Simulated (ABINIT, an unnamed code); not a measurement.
CaO (Fm-3m), treated twice.

Symmetry: Fm-3m, No. 225, cubic system. The conventional cell has a = 4.807 Å, b = 4.807 Å, c = 4.807 Å, α = 90.00°, β = 90.00°, γ = 90.00°. Nearest to Ca lie 6 O at 2.40 Å. O has 6 Ca at 2.40 Å nearest. Farther neighbours and most contacts between anions are not listed.

```cif
data_structure
_symmetry_space_group_name_H-M 'P 1'
_symmetry_Int_Tables_number 1
_cell_length_a 3.3991
_cell_length_b 3.3991
_cell_length_c 3.3991
_cell_angle_alpha 60.000
_cell_angle_beta 60.000
_cell_angle_gamma 60.000
_cell_volume 27.77
loop_
_atom_site_label
_atom_site_type_symbol
_atom_site_fract_x
_atom_site_fract_y
_atom_site_fract_z
_atom_site_occupancy
Ca1 Ca 0.00000 0.00000 0.00000 1
O2 O 0.50000 0.50000 0.50000 1
```

The cell and positions are those that the Materials Project relaxed with its own functionals (PBE, PBE+U or r2SCAN), kept fixed.

The first (ABINIT, G0W0 on PBE, norm-conserving files, 4×4×4 mesh, 41 bands, screening to 141.5 eV, Godby-Needs plasmon pole) moved the gap on the mesh from 3.66 eV to 5.72 eV.

Question: What gap does the second give (ABINIT, one-shot COHSEX on PBE, norm-conserving files, 4×4×4 mesh, 41 bands, screening to 141.5 eV, static)?

6.78 eV, that is +1.07 eV from the first. The static limit lacks the factor Z and usually overshoots.

In the one-shot COHSEX run levels were corrected at 2 k points alone, so a gap called «on the mesh» is the least over those, and an edge elsewhere would be missed.

The 4×4×4 mesh is coarse for this cell, which bears on the long-range parts of exchange and screening.

Measured cost of this study's runs, whether or not they are used above (ABINIT, PBE, CaO, 2 atoms, cutoff 36 Ha), all on 1 thread of Arm Neoverse V1, shared host:

| run | k-mesh | bands | screening cutoff | frequencies | wall time |
| --- | --- | --- | --- | --- | --- |
| SCF | 8×8×8 | – | – | – | 25 s |
| states at fixed density | 4×4×4 | 98 | – | – | 37 s |
| screening | 4×4×4 | 41 | 5.2 Ha | plasmon pole | 12 s |
| G0W0 self-energy | 4×4×4 | 41 | 5.2 Ha | plasmon pole | 5.8 s |
| one-shot COHSEX self-energy | 4×4×4 | 41 | 5.2 Ha | – | 2.8 s |

Each time is that of one step. Some steps read the files of earlier runs, which need not all be listed here.

[Paths, hosts, dates, memory and timing lines, banners, echoed tables and standing remarks are left out of the program output.]

[Logs are printed without paths, hosts, clocks, repeated set-up lines and the standing remarks that a program may print on its own settings, such as how far it seeks lower states.]

[Runs of the session that timed out or met a known fault of the program may be left out.]

[Hosts, paths, dates, database ids (printed as entryN), source tags and the programs' standing remarks are cut or masked in the printed files.]

[G0W0 gaps are taken among the corrected bands and points alone; a level outside them can change the order at an edge.]

[Where the unnamed code stands beside ABINIT at settings called matched, ABINIT's density can come from a denser mesh and the files from another edition; pairs whose starting gaps differed by over 0.03 eV were left out, so agreement reads better than it is.]
